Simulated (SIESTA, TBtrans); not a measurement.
# Green-function transport: point contact of two Au(111) tips, apexes (Au and Au) 2.8 Å apart as built, 3 x 3 cell, first of a series, part 2 of 3

The experiment to be met: in break junctions of the monovalent metals, Au among them, the last plateau before tunnelling lies close to 1 G0 and is taken as a one-atom contact (Quantum properties of atomic-sized conductors (review, 2002), arXiv cond-mat/0208239). Aim: the trend of the conductance over a series that starts from point contact of two Au(111) tips, apexes (Au and Au) 2.8 Å apart as built, 3 x 3 cell. The current runs along the third cell vector; the first and last atoms are layers of the leads.

SIESTA 5.4.2 and TBtrans 5.4.2; PBEsol, numerical atomic orbitals (SZP), PseudoDojo norm-conserving files converted to PSML; Green functions with half-infinite leads (the session's first sound run).

So far, transmission at the Fermi level: step 4 (transmission at zero bias, case apex distance 2.8 Å) 0.943; step 6 (another cell, case apex distance 2.95 Å) 0.939. Also open channels of the lead: step 4 7.69.

**7. The junction at zero bias, case apex distance 3.35 Å**

This step: PBEsol, numerical atomic orbitals (SZP), PseudoDojo norm-conserving files converted to PSML; periodic run of the junction (SIESTA 5.4.2).

Changed here: apex distance 3.35 Å.

Input file DEV.fdf:

```
SystemLabel DEV
NumberOfAtoms 71
NumberOfSpecies 1
%block ChemicalSpeciesLabel
  1 79 Au
%endblock ChemicalSpeciesLabel
LatticeConstant 1.0 Ang
%block LatticeVectors
  8.845906 0.000000 0.000000
  4.422953 7.660779 0.000000
  0.000000 0.000000 27.184751
%endblock LatticeVectors
AtomicCoordinatesFormat Ang
%block AtomicCoordinatesAndAtomicSpecies
  0.000000 0.000000 1.203775 1
  1.474318 2.553593 1.203775 1
  2.948635 5.107186 1.203775 1
  2.948635 0.000000 1.203775 1
  4.422953 2.553593 1.203775 1
  5.897271 5.107186 1.203775 1
  5.897271 0.000000 1.203775 1
  7.371588 2.553593 1.203775 1
  8.845906 5.107186 1.203775 1
  1.474318 0.851198 3.611326 1
  2.948635 3.404791 3.611326 1
  4.422953 5.958384 3.611326 1
  4.422953 0.851198 3.611326 1
  5.897271 3.404791 3.611326 1
  7.371588 5.958384 3.611326 1
  7.371588 0.851198 3.611326 1
  8.845906 3.404791 3.611326 1
  10.320223 5.958384 3.611326 1
  2.948635 1.702395 6.018877 1
  4.422953 4.255988 6.018877 1
  5.897271 6.809581 6.018877 1
  5.897271 1.702395 6.018877 1
  7.371588 4.255988 6.018877 1
  8.845906 6.809581 6.018877 1
  8.845906 1.702395 6.018877 1
  10.320223 4.255988 6.018877 1
  11.794541 6.809581 6.018877 1
  5.897271 5.107186 8.426427 1
  4.422953 2.553593 8.426427 1
  7.371588 2.553593 8.426427 1
  5.897271 3.404791 10.713600 1
  5.897271 3.404791 14.063600 1
  5.897271 5.107186 16.350773 1
  4.422953 2.553593 16.350773 1
  7.371588 2.553593 16.350773 1
  2.948635 1.702395 18.758324 1
  4.422953 4.255988 18.758324 1
  5.897271 6.809581 18.758324 1
  5.897271 1.702395 18.758324 1
  7.371588 4.255988 18.758324 1
  8.845906 6.809581 18.758324 1
  8.845906 1.702395 18.758324 1
  10.320223 4.255988 18.758324 1
  11.794541 6.809581 18.758324 1
  0.000000 0.000000 21.165875 1
  1.474318 2.553593 21.165875 1
  2.948635 5.107186 21.165875 1
  2.948635 0.000000 21.165875 1
  4.422953 2.553593 21.165875 1
  5.897271 5.107186 21.165875 1
  5.897271 0.000000 21.165875 1
  7.371588 2.553593 21.165875 1
  8.845906 5.107186 21.165875 1
  1.474318 0.851198 23.573425 1
  2.948635 3.404791 23.573425 1
  4.422953 5.958384 23.573425 1
  4.422953 0.851198 23.573425 1
  5.897271 3.404791 23.573425 1
  7.371588 5.958384 23.573425 1
  7.371588 0.851198 23.573425 1
  8.845906 3.404791 23.573425 1
  10.320223 5.958384 23.573425 1
  2.948635 1.702395 25.980976 1
  4.422953 4.255988 25.980976 1
  5.897271 6.809581 25.980976 1
  5.897271 1.702395 25.980976 1
  7.371588 4.255988 25.980976 1
  8.845906 6.809581 25.980976 1
  8.845906 1.702395 25.980976 1
  10.320223 4.255988 25.980976 1
  11.794541 6.809581 25.980976 1
%endblock AtomicCoordinatesAndAtomicSpecies
XC.Functional GGA
XC.Authors PBEsol
PAO.BasisSize SZP
PAO.EnergyShift 0.01 Ry
PAO.SplitNorm 0.15
Mesh.Cutoff 300 Ry
ElectronicTemperature 300 K
Spin non-polarized
MaxSCFIterations 200
SCF.MustConverge true
SCF.DM.Tolerance 0.0001
SCF.H.Tolerance 0.001 eV
SCF.Mixer.Method Pulay
SCF.Mixer.Weight 0.05
SCF.Mixer.History 10
WriteMullikenPop 1
%block kgrid.MonkhorstPack
  4 0 0 0.0
  0 4 0 0.0
  0 0 2 0.0
%endblock kgrid.MonkhorstPack
%block TS.Elecs
  Left
  Right
%endblock TS.Elecs
%block TS.Elec.Left
  HS ELEC.TSHS
  chemical-potential Left
  semi-inf-direction -A3
  electrode-position 1
  bulk false
  Eta 0.0001 eV
  Out-of-core true
  tbt.Out-of-core false
%endblock TS.Elec.Left
%block TS.Elec.Right
  HS ELEC.TSHS
  chemical-potential Right
  semi-inf-direction +A3
  electrode-position end -1
  bulk false
  Eta 0.0001 eV
  Out-of-core true
  tbt.Out-of-core false
%endblock TS.Elec.Right
%block TS.ChemPots
  Left
  Right
%endblock TS.ChemPots
%block TS.ChemPot.Left
  mu V/2
  contour.eq
    begin
      C-Left
      T-Left
    end
%endblock TS.ChemPot.Left
%block TS.Contour.C-Left
  part circle
  from -130.0 eV + V/2 to -10 kT + V/2
  points 40
  method g-legendre
%endblock TS.Contour.C-Left
%block TS.Contour.T-Left
  part tail
  from prev to inf
  points 10
  method g-fermi
%endblock TS.Contour.T-Left
%block TS.ChemPot.Right
  mu -V/2
  contour.eq
    begin
      C-Right
      T-Right
    end
%endblock TS.ChemPot.Right
%block TS.Contour.C-Right
  part circle
  from -130.0 eV - V/2 to -10 kT - V/2
  points 40
  method g-legendre
%endblock TS.Contour.C-Right
%block TS.Contour.T-Right
  part tail
  from prev to inf
  points 10
  method g-fermi
%endblock TS.Contour.T-Right
TS.Elecs.Neglect.Principal true
TS.Contours.Eq.Pole 2.5 eV
%block TS.Contours.nEq
  neq
%endblock TS.Contours.nEq
%block TS.Contour.nEq.neq
  part line
  from -|V|/2 - 5 kT to |V|/2 + 5 kT
  delta 0.02 eV
  method mid-rule
%endblock TS.Contour.nEq.neq
SaveElectrostaticPotential true
DM.UseSaveDM true
SolutionMethod diagon
TS.HS.Save true
```

The run is started by

```sh
$ OMP_NUM_THREADS=1 mpirun -n 4 siesta DEV.fdf > s2.scf0.out
```

Wall time 11 min (4 MPI ranks of Arm Neoverse V1, shared host); peak memory 1.2 GiB.

The largest force on an atom between the electrode layers is 2.5 eV/Å, so this geometry lies well off its minimum at this level.

**8. T(E) at 0 V, case apex distance 3.35 Å**

This step: PBEsol, numerical atomic orbitals (SZP), PseudoDojo norm-conserving files converted to PSML; Hamiltonian of the periodic cell between leads' self-energies (TBtrans 5.4.2).

Input file TBT.fdf:

```
TS.Voltage 0 eV
TBT.HS DEV.TSHS
%block TBT.k
  4 0 0 0.0
  0 4 0 0.0
  0 0 1 0.0
%endblock TBT.k
%block TBT.Contour.line
  from -1.02 eV to 1.02 eV
  delta 0.04 eV
  method mid-rule
%endblock TBT.Contour.line
TBT.T.Bulk true
TBT.DOS.Gf true
TBT.T.Eig 3
TBT.Elecs.Eta 0.0001 eV
%include DEV.fdf
```

The run is started by

```sh
$ OMP_NUM_THREADS=1 mpirun -n 4 tbtrans TBT.fdf > s2.tbt0.out
```

Elapsed: 9.6 min, on 4 MPI ranks; peak memory 0.39 GiB.

One spin. Transmission against energy, zero at the Fermi level:

| energy (eV) | transmission |
| --- | --- |
| -1.000 | 0.392 |
| -0.920 | 0.426 |
| -0.800 | 0.482 |
| -0.720 | 0.526 |
| -0.600 | 0.532 |
| -0.520 | 0.576 |
| -0.440 | 0.658 |
| -0.320 | 0.673 |
| -0.240 | 0.717 |
| -0.160 | 0.762 |
| -0.040 | 0.821 |
| 0.000 | 0.838 |
| 0.040 | 0.854 |
| 0.080 | 0.867 |
| 0.160 | 0.721 |
| 0.240 | 0.602 |
| 0.320 | 0.604 |
| 0.440 | 0.628 |
| 0.520 | 0.649 |
| 0.600 | 0.672 |
| 0.720 | 0.715 |
| 0.800 | 0.749 |
| 0.920 | 0.814 |
| 1.000 | 0.864 |

The conductance is 0.836 G0, 11 % under that of the case apex distance 2.8 Å. At the Fermi level one eigenchannel carries it, with T = 0.83 (means over the transverse mesh).

**9. Self-consistent junction, 0 V, case apex distance 3.85 Å**

This step: PBEsol, numerical atomic orbitals (SZP), PseudoDojo norm-conserving files converted to PSML; periodic run of the junction (SIESTA 5.4.2).

Changed here: apex distance 3.85 Å.

Changes to DEV.fdf since step 7:

```diff
@@ -10,3 +10,3 @@
   4.422953 7.660779 0.000000
-  0.000000 0.000000 27.184751
+  0.000000 0.000000 27.684751
 %endblock LatticeVectors
@@ -45,42 +45,42 @@
   5.897271 3.404791 10.713600 1
-  5.897271 3.404791 14.063600 1
-  5.897271 5.107186 16.350773 1
-  4.422953 2.553593 16.350773 1
-  7.371588 2.553593 16.350773 1
-  2.948635 1.702395 18.758324 1
-  4.422953 4.255988 18.758324 1
-  5.897271 6.809581 18.758324 1
-  5.897271 1.702395 18.758324 1
-  7.371588 4.255988 18.758324 1
-  8.845906 6.809581 18.758324 1
-  8.845906 1.702395 18.758324 1
-  10.320223 4.255988 18.758324 1
-  11.794541 6.809581 18.758324 1
-  0.000000 0.000000 21.165875 1
-  1.474318 2.553593 21.165875 1
-  2.948635 5.107186 21.165875 1
-  2.948635 0.000000 21.165875 1
-  4.422953 2.553593 21.165875 1
-  5.897271 5.107186 21.165875 1
-  5.897271 0.000000 21.165875 1
-  7.371588 2.553593 21.165875 1
-  8.845906 5.107186 21.165875 1
-  1.474318 0.851198 23.573425 1
-  2.948635 3.404791 23.573425 1
-  4.422953 5.958384 23.573425 1
-  4.422953 0.851198 23.573425 1
-  5.897271 3.404791 23.573425 1
-  7.371588 5.958384 23.573425 1
-  7.371588 0.851198 23.573425 1
-  8.845906 3.404791 23.573425 1
-  10.320223 5.958384 23.573425 1
-  2.948635 1.702395 25.980976 1
-  4.422953 4.255988 25.980976 1
-  5.897271 6.809581 25.980976 1
-  5.897271 1.702395 25.980976 1
-  7.371588 4.255988 25.980976 1
-  8.845906 6.809581 25.980976 1
-  8.845906 1.702395 25.980976 1
-  10.320223 4.255988 25.980976 1
-  11.794541 6.809581 25.980976 1
+  5.897271 3.404791 14.563600 1
+  5.897271 5.107186 16.850773 1
+  4.422953 2.553593 16.850773 1
+  7.371588 2.553593 16.850773 1
+  2.948635 1.702395 19.258324 1
+  4.422953 4.255988 19.258324 1
+  5.897271 6.809581 19.258324 1
+  5.897271 1.702395 19.258324 1
+  7.371588 4.255988 19.258324 1
+  8.845906 6.809581 19.258324 1
+  8.845906 1.702395 19.258324 1
+  10.320223 4.255988 19.258324 1
+  11.794541 6.809581 19.258324 1
+  0.000000 0.000000 21.665875 1
+  1.474318 2.553593 21.665875 1
+  2.948635 5.107186 21.665875 1
+  2.948635 0.000000 21.665875 1
+  4.422953 2.553593 21.665875 1
+  5.897271 5.107186 21.665875 1
+  5.897271 0.000000 21.665875 1
+  7.371588 2.553593 21.665875 1
+  8.845906 5.107186 21.665875 1
+  1.474318 0.851198 24.073425 1
+  2.948635 3.404791 24.073425 1
+  4.422953 5.958384 24.073425 1
+  4.422953 0.851198 24.073425 1
+  5.897271 3.404791 24.073425 1
+  7.371588 5.958384 24.073425 1
+  7.371588 0.851198 24.073425 1
+  8.845906 3.404791 24.073425 1
+  10.320223 5.958384 24.073425 1
+  2.948635 1.702395 26.480976 1
+  4.422953 4.255988 26.480976 1
+  5.897271 6.809581 26.480976 1
+  5.897271 1.702395 26.480976 1
+  7.371588 4.255988 26.480976 1
+  8.845906 6.809581 26.480976 1
+  8.845906 1.702395 26.480976 1
+  10.320223 4.255988 26.480976 1
+  11.794541 6.809581 26.480976 1
 %endblock AtomicCoordinatesAndAtomicSpecies
```

The run is started by

```sh
$ OMP_NUM_THREADS=1 mpirun -n 4 siesta DEV.fdf > s3.scf0.out
```

It took 9.6 min on 4 MPI ranks; peak memory 1.2 GiB.

The largest force on an atom between the electrode layers is 2.6 eV/Å, so this geometry lies well off its minimum at this level.

**10. Transmission at zero bias, case apex distance 3.85 Å**

This step: PBEsol, numerical atomic orbitals (SZP), PseudoDojo norm-conserving files converted to PSML; Hamiltonian of the periodic cell between leads' self-energies (TBtrans 5.4.2).

TBT.fdf is that of step 8.

The run is started by

```sh
$ OMP_NUM_THREADS=1 mpirun -n 4 tbtrans TBT.fdf > s3.tbt0.out
```

The job ended after 9.5 min (4 MPI ranks; peak memory 0.39 GiB).

One spin. Transmission against energy, zero at the Fermi level:

| energy (eV) | transmission |
| --- | --- |
| -1.000 | 0.168 |
| -0.920 | 0.186 |
| -0.880 | 0.196 |
| -0.800 | 0.219 |
| -0.720 | 0.248 |
| -0.640 | 0.275 |
| -0.600 | 0.277 |
| -0.520 | 0.337 |
| -0.440 | 0.316 |
| -0.360 | 0.344 |
| -0.320 | 0.362 |
| -0.240 | 0.403 |
| -0.160 | 0.448 |
| -0.120 | 0.471 |
| -0.040 | 0.518 |
| 0.000 | 0.542 |
| 0.040 | 0.567 |
| 0.120 | 0.648 |
| 0.160 | 0.389 |
| 0.240 | 0.372 |
| 0.320 | 0.389 |
| 0.360 | 0.399 |
| 0.440 | 0.419 |
| 0.520 | 0.439 |
| 0.600 | 0.460 |
| 0.640 | 0.470 |
| 0.720 | 0.490 |
| 0.800 | 0.511 |
| 0.880 | 0.533 |
| 0.920 | 0.545 |
| 1.000 | 0.568 |

The conductance is 0.542 G0, 0.58 times that of the case apex distance 2.8 Å. At the Fermi level one eigenchannel carries it, with T = 0.54 (means over the transverse mesh). By hand: Mott's formula S = −(π²k²T/3e) d ln T/dE has the factor 7.33 µV/K × eV at 300 K; T(−0.05 eV) = 0.5121 and T(+0.05 eV) = 0.5744 give a slope of 1.15 per eV and S ≈ -8.41 µV/K, against -7.38 from the full integral.

**11. Self-consistent junction, 0 V, case apex distance 4.45 Å**

This step: PBEsol, numerical atomic orbitals (SZP), PseudoDojo norm-conserving files converted to PSML; periodic run of the junction (SIESTA 5.4.2).

Changed here: apex distance 4.45 Å.

Changes to DEV.fdf since step 9:

```diff
@@ -10,3 +10,3 @@
   4.422953 7.660779 0.000000
-  0.000000 0.000000 27.684751
+  0.000000 0.000000 28.284751
 %endblock LatticeVectors
@@ -45,42 +45,42 @@
   5.897271 3.404791 10.713600 1
-  5.897271 3.404791 14.563600 1
-  5.897271 5.107186 16.850773 1
-  4.422953 2.553593 16.850773 1
-  7.371588 2.553593 16.850773 1
-  2.948635 1.702395 19.258324 1
-  4.422953 4.255988 19.258324 1
-  5.897271 6.809581 19.258324 1
-  5.897271 1.702395 19.258324 1
-  7.371588 4.255988 19.258324 1
-  8.845906 6.809581 19.258324 1
-  8.845906 1.702395 19.258324 1
-  10.320223 4.255988 19.258324 1
-  11.794541 6.809581 19.258324 1
-  0.000000 0.000000 21.665875 1
-  1.474318 2.553593 21.665875 1
-  2.948635 5.107186 21.665875 1
-  2.948635 0.000000 21.665875 1
-  4.422953 2.553593 21.665875 1
-  5.897271 5.107186 21.665875 1
-  5.897271 0.000000 21.665875 1
-  7.371588 2.553593 21.665875 1
-  8.845906 5.107186 21.665875 1
-  1.474318 0.851198 24.073425 1
-  2.948635 3.404791 24.073425 1
-  4.422953 5.958384 24.073425 1
-  4.422953 0.851198 24.073425 1
-  5.897271 3.404791 24.073425 1
-  7.371588 5.958384 24.073425 1
-  7.371588 0.851198 24.073425 1
-  8.845906 3.404791 24.073425 1
-  10.320223 5.958384 24.073425 1
-  2.948635 1.702395 26.480976 1
-  4.422953 4.255988 26.480976 1
-  5.897271 6.809581 26.480976 1
-  5.897271 1.702395 26.480976 1
-  7.371588 4.255988 26.480976 1
-  8.845906 6.809581 26.480976 1
-  8.845906 1.702395 26.480976 1
-  10.320223 4.255988 26.480976 1
-  11.794541 6.809581 26.480976 1
+  5.897271 3.404791 15.163600 1
+  5.897271 5.107186 17.450773 1
+  4.422953 2.553593 17.450773 1
+  7.371588 2.553593 17.450773 1
+  2.948635 1.702395 19.858324 1
+  4.422953 4.255988 19.858324 1
+  5.897271 6.809581 19.858324 1
+  5.897271 1.702395 19.858324 1
+  7.371588 4.255988 19.858324 1
+  8.845906 6.809581 19.858324 1
+  8.845906 1.702395 19.858324 1
+  10.320223 4.255988 19.858324 1
+  11.794541 6.809581 19.858324 1
+  0.000000 0.000000 22.265875 1
+  1.474318 2.553593 22.265875 1
+  2.948635 5.107186 22.265875 1
+  2.948635 0.000000 22.265875 1
+  4.422953 2.553593 22.265875 1
+  5.897271 5.107186 22.265875 1
+  5.897271 0.000000 22.265875 1
+  7.371588 2.553593 22.265875 1
+  8.845906 5.107186 22.265875 1
+  1.474318 0.851198 24.673425 1
+  2.948635 3.404791 24.673425 1
+  4.422953 5.958384 24.673425 1
+  4.422953 0.851198 24.673425 1
+  5.897271 3.404791 24.673425 1
+  7.371588 5.958384 24.673425 1
+  7.371588 0.851198 24.673425 1
+  8.845906 3.404791 24.673425 1
+  10.320223 5.958384 24.673425 1
+  2.948635 1.702395 27.080976 1
+  4.422953 4.255988 27.080976 1
+  5.897271 6.809581 27.080976 1
+  5.897271 1.702395 27.080976 1
+  7.371588 4.255988 27.080976 1
+  8.845906 6.809581 27.080976 1
+  8.845906 1.702395 27.080976 1
+  10.320223 4.255988 27.080976 1
+  11.794541 6.809581 27.080976 1
 %endblock AtomicCoordinatesAndAtomicSpecies
```

The run is started by

```sh
$ OMP_NUM_THREADS=1 mpirun -n 4 siesta DEV.fdf > s4.scf0.out
```

The job ended after 9.6 min (4 MPI ranks; peak memory 1.3 GiB).

The largest force on an atom between the electrode layers is 3.2 eV/Å, so this geometry lies far from its minimum at this level.

**12. T(E) at 0 V, case apex distance 4.45 Å**

This step: PBEsol, numerical atomic orbitals (SZP), PseudoDojo norm-conserving files converted to PSML; Hamiltonian of the periodic cell between leads' self-energies (TBtrans 5.4.2).

TBT.fdf is that of step 10.

The run is started by

```sh
$ OMP_NUM_THREADS=1 mpirun -n 4 tbtrans TBT.fdf > s4.tbt0.out
```

Wall time 9.5 min (4 MPI ranks); peak memory 0.39 GiB.

One spin. Table of transmission by energy, zero at the Fermi level:

energy (eV), transmission and a bar from the least value:
```
   -1.000      0.041 
   -0.920      0.046 #
   -0.880      0.048 #
   -0.800      0.055 ###
   -0.720      0.061 ####
   -0.640      0.123 ###############
   -0.600      0.125 ###############
   -0.520      0.082 #######
   -0.440      0.084 ########
   -0.360      0.094 ##########
   -0.320      0.100 ###########
   -0.240      0.115 #############
   -0.160      0.132 ################
   -0.120      0.141 ##################
   -0.040      0.161 ######################
    0.000      0.172 ########################
    0.040      0.183 ##########################
    0.120      0.207 ##############################
    0.160      0.112 #############
    0.240      0.114 #############
    0.320      0.123 ###############
    0.360      0.128 ################
    0.440      0.138 ##################
    0.520      0.148 ###################
    0.600      0.158 #####################
    0.640      0.162 ######################
    0.720      0.171 ########################
    0.800      0.179 #########################
    0.880      0.185 ##########################
    0.920      0.188 ###########################
    1.000      0.191 ###########################
```

The conductance is 0.172 G0, 0.18 times that of the case apex distance 2.8 Å. At the Fermi level one eigenchannel carries it, with T = 0.17 (means over the transverse mesh). The thermopower is negative, since T(E) rises through the Fermi level. By hand: Mott's formula S = −(π²k²T/3e) d ln T/dE has the factor 7.33 µV/K × eV at 300 K; T(−0.05 eV) = 0.1588 and T(+0.05 eV) = 0.1866 give a slope of 1.61 per eV and S ≈ -11.8 µV/K, against -9.99 from the full integral.

**13. Self-consistent junction, 0 V, case apex distance 5.15 Å**

This step: PBEsol, numerical atomic orbitals (SZP), PseudoDojo norm-conserving files converted to PSML; periodic run of the junction (SIESTA 5.4.2).

Changed here: apex distance 5.15 Å.

Changes to DEV.fdf since step 11:

```diff
@@ -10,3 +10,3 @@
   4.422953 7.660779 0.000000
-  0.000000 0.000000 28.284751
+  0.000000 0.000000 28.984751
 %endblock LatticeVectors
@@ -45,42 +45,42 @@
   5.897271 3.404791 10.713600 1
-  5.897271 3.404791 15.163600 1
-  5.897271 5.107186 17.450773 1
-  4.422953 2.553593 17.450773 1
-  7.371588 2.553593 17.450773 1
-  2.948635 1.702395 19.858324 1
-  4.422953 4.255988 19.858324 1
-  5.897271 6.809581 19.858324 1
-  5.897271 1.702395 19.858324 1
-  7.371588 4.255988 19.858324 1
-  8.845906 6.809581 19.858324 1
-  8.845906 1.702395 19.858324 1
-  10.320223 4.255988 19.858324 1
-  11.794541 6.809581 19.858324 1
-  0.000000 0.000000 22.265875 1
-  1.474318 2.553593 22.265875 1
-  2.948635 5.107186 22.265875 1
-  2.948635 0.000000 22.265875 1
-  4.422953 2.553593 22.265875 1
-  5.897271 5.107186 22.265875 1
-  5.897271 0.000000 22.265875 1
-  7.371588 2.553593 22.265875 1
-  8.845906 5.107186 22.265875 1
-  1.474318 0.851198 24.673425 1
-  2.948635 3.404791 24.673425 1
-  4.422953 5.958384 24.673425 1
-  4.422953 0.851198 24.673425 1
-  5.897271 3.404791 24.673425 1
-  7.371588 5.958384 24.673425 1
-  7.371588 0.851198 24.673425 1
-  8.845906 3.404791 24.673425 1
-  10.320223 5.958384 24.673425 1
-  2.948635 1.702395 27.080976 1
-  4.422953 4.255988 27.080976 1
-  5.897271 6.809581 27.080976 1
-  5.897271 1.702395 27.080976 1
-  7.371588 4.255988 27.080976 1
-  8.845906 6.809581 27.080976 1
-  8.845906 1.702395 27.080976 1
-  10.320223 4.255988 27.080976 1
-  11.794541 6.809581 27.080976 1
+  5.897271 3.404791 15.863600 1
+  5.897271 5.107186 18.150773 1
+  4.422953 2.553593 18.150773 1
+  7.371588 2.553593 18.150773 1
+  2.948635 1.702395 20.558324 1
+  4.422953 4.255988 20.558324 1
+  5.897271 6.809581 20.558324 1
+  5.897271 1.702395 20.558324 1
+  7.371588 4.255988 20.558324 1
+  8.845906 6.809581 20.558324 1
+  8.845906 1.702395 20.558324 1
+  10.320223 4.255988 20.558324 1
+  11.794541 6.809581 20.558324 1
+  0.000000 0.000000 22.965875 1
+  1.474318 2.553593 22.965875 1
+  2.948635 5.107186 22.965875 1
+  2.948635 0.000000 22.965875 1
+  4.422953 2.553593 22.965875 1
+  5.897271 5.107186 22.965875 1
+  5.897271 0.000000 22.965875 1
+  7.371588 2.553593 22.965875 1
+  8.845906 5.107186 22.965875 1
+  1.474318 0.851198 25.373425 1
+  2.948635 3.404791 25.373425 1
+  4.422953 5.958384 25.373425 1
+  4.422953 0.851198 25.373425 1
+  5.897271 3.404791 25.373425 1
+  7.371588 5.958384 25.373425 1
+  7.371588 0.851198 25.373425 1
+  8.845906 3.404791 25.373425 1
+  10.320223 5.958384 25.373425 1
+  2.948635 1.702395 27.780976 1
+  4.422953 4.255988 27.780976 1
+  5.897271 6.809581 27.780976 1
+  5.897271 1.702395 27.780976 1
+  7.371588 4.255988 27.780976 1
+  8.845906 6.809581 27.780976 1
+  8.845906 1.702395 27.780976 1
+  10.320223 4.255988 27.780976 1
+  11.794541 6.809581 27.780976 1
 %endblock AtomicCoordinatesAndAtomicSpecies
```

The run is started by

```sh
$ OMP_NUM_THREADS=1 mpirun -n 4 siesta DEV.fdf > s5.scf0.out
```

Run time: 9.3 min. Hardware: 4 MPI ranks; peak memory 1.3 GiB.

The largest force on an atom between the electrode layers is 3.4 eV/Å, so this geometry lies far from its minimum at this level.

[end of part 2 of 3]

[Logs are printed without paths, hosts, clocks, repeated set-up lines and the standing remarks that a program may print on its own settings, such as how far it seeks lower states.]

[Hosts, paths, dates, database ids (printed as entryN), source tags and the programs' standing remarks are cut or masked in the printed files.]
